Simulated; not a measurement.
## Two sublattices by hand: the ordering temperature of CaCr2O4

Given the couplings of CaCr2O4, at what temperature do the two kinds of site order in mean field, and which carries the larger order?

Main program and level: unnamed code; PBEsol with U = 3.5 eV on Cr d; plane-wave spin-polarised DFT, collinear, default PAW files, exchange couplings from one run's states.

In doubt: couplings from runs with rigid moments are approximate, which bears on exchange couplings and what follows from them.

## 1. Set-up

The structure is orthorhombic, space group Pmmn (No. 59). The conventional cell has a = 5.836 Å, b = 11.059 Å, c = 5.114 Å, α = 90.00°, β = 90.00°, γ = 90.00°. Ca has 6 O at 2.34 to 2.42 Å nearest. Nearest to Ca lie 6 O at 2.29 to 2.45 Å. Nearest to Cr lie 6 O at 1.95 to 2.04 Å. Cr has 6 O at 1.97 to 2.01 Å nearest. O has 3 Cr at 1.95 to 1.97 Å and 1 Ca at 2.34 Å nearest. O has 3 Cr at 1.99 to 2.00 Å and 1 Ca at 2.29 Å nearest. Farther neighbours and most contacts between anions are not listed.

## 2. The couplings

The input, input.yaml:

```yaml
crystal:
  lattice:
    - [5.836, 0.0, 0.0]
    - [0.0, 11.059, 0.0]
    - [0.0, 0.0, 5.114]
  atoms:
    - { symbol: Ca, position: [0.5, 0.0, 0.8519] }
    - { symbol: Ca, position: [0.0, 0.5, 0.1481] }
    - { symbol: Ca, position: [0.5, 0.5, 0.5352] }
    - { symbol: Ca, position: [0.0, 0.0, 0.4648] }
    - { symbol: Cr, position: [0.0, 0.2578, 0.5058], spin: 2.4 }
    - { symbol: Cr, position: [0.0, 0.7422, 0.5058], spin: -2.4 }
    - { symbol: Cr, position: [0.5, 0.7578, 0.4942], spin: 2.4 }
    - { symbol: Cr, position: [0.5, 0.2422, 0.4942], spin: -2.4 }
    - { symbol: Cr, position: [0.25, 0.25, 0.0], spin: -2.4 }
    - { symbol: Cr, position: [0.75, 0.75, 0.0], spin: -2.4 }
    - { symbol: Cr, position: [0.25, 0.75, 0.0], spin: 2.4 }
    - { symbol: Cr, position: [0.75, 0.25, 0.0], spin: 2.4 }
    - { symbol: O, position: [0.0, 0.344, 0.838] }
    - { symbol: O, position: [0.0, 0.656, 0.838] }
    - { symbol: O, position: [0.5, 0.844, 0.162] }
    - { symbol: O, position: [0.5, 0.156, 0.162] }
    - { symbol: O, position: [0.0, 0.159, 0.179] }
    - { symbol: O, position: [0.0, 0.841, 0.179] }
    - { symbol: O, position: [0.5, 0.659, 0.821] }
    - { symbol: O, position: [0.5, 0.341, 0.821] }
    - { symbol: O, position: [0.247, 0.152, 0.67] }
    - { symbol: O, position: [0.753, 0.848, 0.67] }
    - { symbol: O, position: [0.253, 0.652, 0.33] }
    - { symbol: O, position: [0.747, 0.348, 0.33] }
    - { symbol: O, position: [0.253, 0.348, 0.33] }
    - { symbol: O, position: [0.747, 0.652, 0.33] }
    - { symbol: O, position: [0.247, 0.848, 0.67] }
    - { symbol: O, position: [0.753, 0.152, 0.67] }
magnetization:
  spin_polarized: true
kpoints:
  mp_grid: { grid: [4, 2, 6] }
  band_path:
    path:
      - [0.0, 0.0, 0.0]
      - [0.5, 0.0, 0.0]
      - [0.5, 0.5, 0.0]
      - [0.0, 0.0, 0.0]
      - [0.0, 0.0, 0.5]
      - [0.5, 0.5, 0.5]
      - [0.0, 0.5, 0.0]
    npoints: 11
hamiltonian:
  xc: pbesol
  hubbard:
    sites: [{ species: Cr, l: d, u_eff: 3.5, starting_ns: occupation_matrices }]
    projectors: ortho-atomic
scf:
  occupations: { method: fermi_dirac, width: 0.02 }
  lower_state_search: "off"
output:
  write_bands: true
  eigenstates:
    nscf_kmesh: { grid: [6, 4, 6] }
    top_band: c186
    exchange_couplings: { magnetic: [{ species: Cr }] }
checkpoint:
  read: ground.run
```

The run is started by

```
dft run input.yaml --threads 32 --pin off --max-ram 92160MiB --backend cuda --events-out ev --progress --plain --runs-dir out --max-vram 78GiB
```

Numbers of over 12 decimals in the logs are rounded to 6 here.

Output:

```text
Warning: checkpoint.read: this deck types DFT+U occupations (hamiltonian.hubbard.sites[].starting_ns) that are not shown to be those of the saved run. The run lays them and its moments on the saved charge alone, without the saved matrices and orbitals. Where it can, it adopts starting moments for atoms that the deck gives none. It can end on another state than the saved one. A deck that types no starting_ns takes the saved state as far as its other differences allow
[...]
k-point 23 ↓: bands = ["-62.7966", "-62.7966", "-62.5341", "-62.5341", "-59.8198", "-59.8198", "-59.5546", "-59.5546", "-34.3066", "-34.3066", "-34.2823", "-34.2823", "-34.2159", "-34.2159", "-34.0482", "-34.0481", "-34.0190", "-34.0190", "-33.9366", "-33.9365", "-31.4094", "-31.4094", "-31.3962", "-31.3962", "-31.2606", "-31.2606", "-31.1669", "-31.1668", "-31.1252", "-31.1252", "-30.9581", "-30.9578", "-29.5772", [...]
Occupation matrices written to <dir>
[key lines of the parts left out:]
SCF converged after 13 iterations
```

It took 2.9 min on 1 × NVIDIA GB200 with 32 threads of Arm Neoverse V2, shared host; peak memory 11 GiB; 18 min of CPU time.

This run about the antiferromagnetic state, at constrained moments, gave the couplings below, with E = −Σ J_ij e_i·e_j over ordered pairs of unit vectors. The magnetic atoms fall into two kinds: Cr(A) (Cr5, Cr6, Cr7 and Cr8) and Cr(B) (Cr9, Cr10, Cr11 and Cr12). For one atom of each kind the table lists the shells whose term z × |J| reaches 2 % of the larger total from either end (a cut chosen so that the result stays within 4 % of the full sum); s is +1 for parallel and −1 for opposed moments in this state.

| from | to | distance (Å) | z | s | J (meV) | z s J (meV) |
| --- | --- | --- | --- | --- | --- | --- |
| Cr(A) | Cr(A) | 2.92 | 2 | -1 | -5.75 | 11.5 |
| Cr(A) | Cr(A) | 5.84 | 2 | +1 | -0.152 | -0.304 |
| Cr(A) | Cr(A) | 5.84 | 2 | -1 | -0.213 | 0.426 |
| Cr(A) | Cr(A) | 5.94 | 2 | -1 | -0.201 | 0.402 |
| Cr(A) | Cr(B) | 2.92 | 1 | -1 | -3.45 | 3.45 |
| Cr(A) | Cr(B) | 2.92 | 1 | +1 | -2.72 | -2.72 |
| Cr(A) | Cr(B) | 2.97 | 1 | -1 | -0.427 | 0.427 |
| Cr(A) | Cr(B) | 2.97 | 1 | +1 | 0.398 | 0.398 |
| Cr(B) | Cr(A) | 2.92 | 1 | -1 | -3.45 | 3.45 |
| Cr(B) | Cr(A) | 2.92 | 1 | +1 | -2.72 | -2.72 |
| Cr(B) | Cr(A) | 2.97 | 1 | -1 | -0.427 | 0.427 |
| Cr(B) | Cr(A) | 2.97 | 1 | +1 | 0.398 | 0.398 |
| Cr(B) | Cr(B) | 2.92 | 2 | -1 | -2.29 | 4.58 |
| Cr(B) | Cr(B) | 5.84 | 2 | +1 | -0.224 | -0.448 |
| Cr(B) | Cr(B) | 5.89 | 4 | -1 | -0.242 | 0.968 |

## 3. The molecular fields

Let m_A and m_B be the thermal means along each atom's own direction. Each pair counts twice, so an atom of kind a feels h_a = 2 Σ_b M_ab m_b, with M_ab the sum of z s J from a to the atoms of kind b. For classical unit spins m_a ≈ h_a/(3 k_BT) near the transition, so order sets in where k_BT = (2/3) λ, with λ the largest eigenvalue of M.

| M (meV) | to Cr(A) | to Cr(B) |
| --- | --- | --- |
| from Cr(A) | 12.02 | 1.555 |
| from Cr(B) | 1.555 | 5.1 |

λ = (M_AA + M_BB)/2 + √[((M_AA − M_BB)/2)² + M_AB M_BA] = 8.562 + √[(3.462)² + 2.418] = 12.4 meV, so T = 2 × 12.36 / (3 × 0.08617) = 95.6 K. The program, with all shells, gives 99.2 K.

## 4. Summary of results

```json
{"largest eigenvalue of M": "12.4 meV", "mean-field temperature by hand": "95.6 K", "mean-field temperature of the program": "99.2 K"}
```

In words: The 2 × 2 matrix gives a mean-field temperature of 95.6 K, 3.6 % from the program's value. The eigenvector has m_B/m_A = 0.21: just below the transition Cr(A) carries the larger order. With fluctuations the other estimates are 18.1 K by Tyablikov.

Caveats: In sibling runs with other settings (the kind of rotation, the Hubbard U, the functional and Hund's J; 7 of 7 at rigid moments) this order is in none of them the lowest by its couplings. This exercise is set only for crystals whose listed pairs give the program's mean-field value within 4 %, so that agreement is no test of the method. Temperatures are for classical spins of fixed length. The cell is a database entry; whether it is the phase that this substance takes at low temperature was not checked, so the results belong to this structure alone. The program's own search for lower states was off in the run that this rests on.

[Logs and program files are shortened in this print: banners, set-up blocks, solver, clock and traceback lines can be left out without a mark of their own.]

[Logs are printed without paths, hosts, clocks, repeated set-up lines and the standing remarks that a program may print on its own settings, such as how far it seeks lower states.]

[Hosts, paths, dates, database ids (printed as entryN), source tags and the programs' standing remarks are cut or masked in the printed files.]

[Where a cell is said to come from a database of computed structures, the database is the Materials Project.]
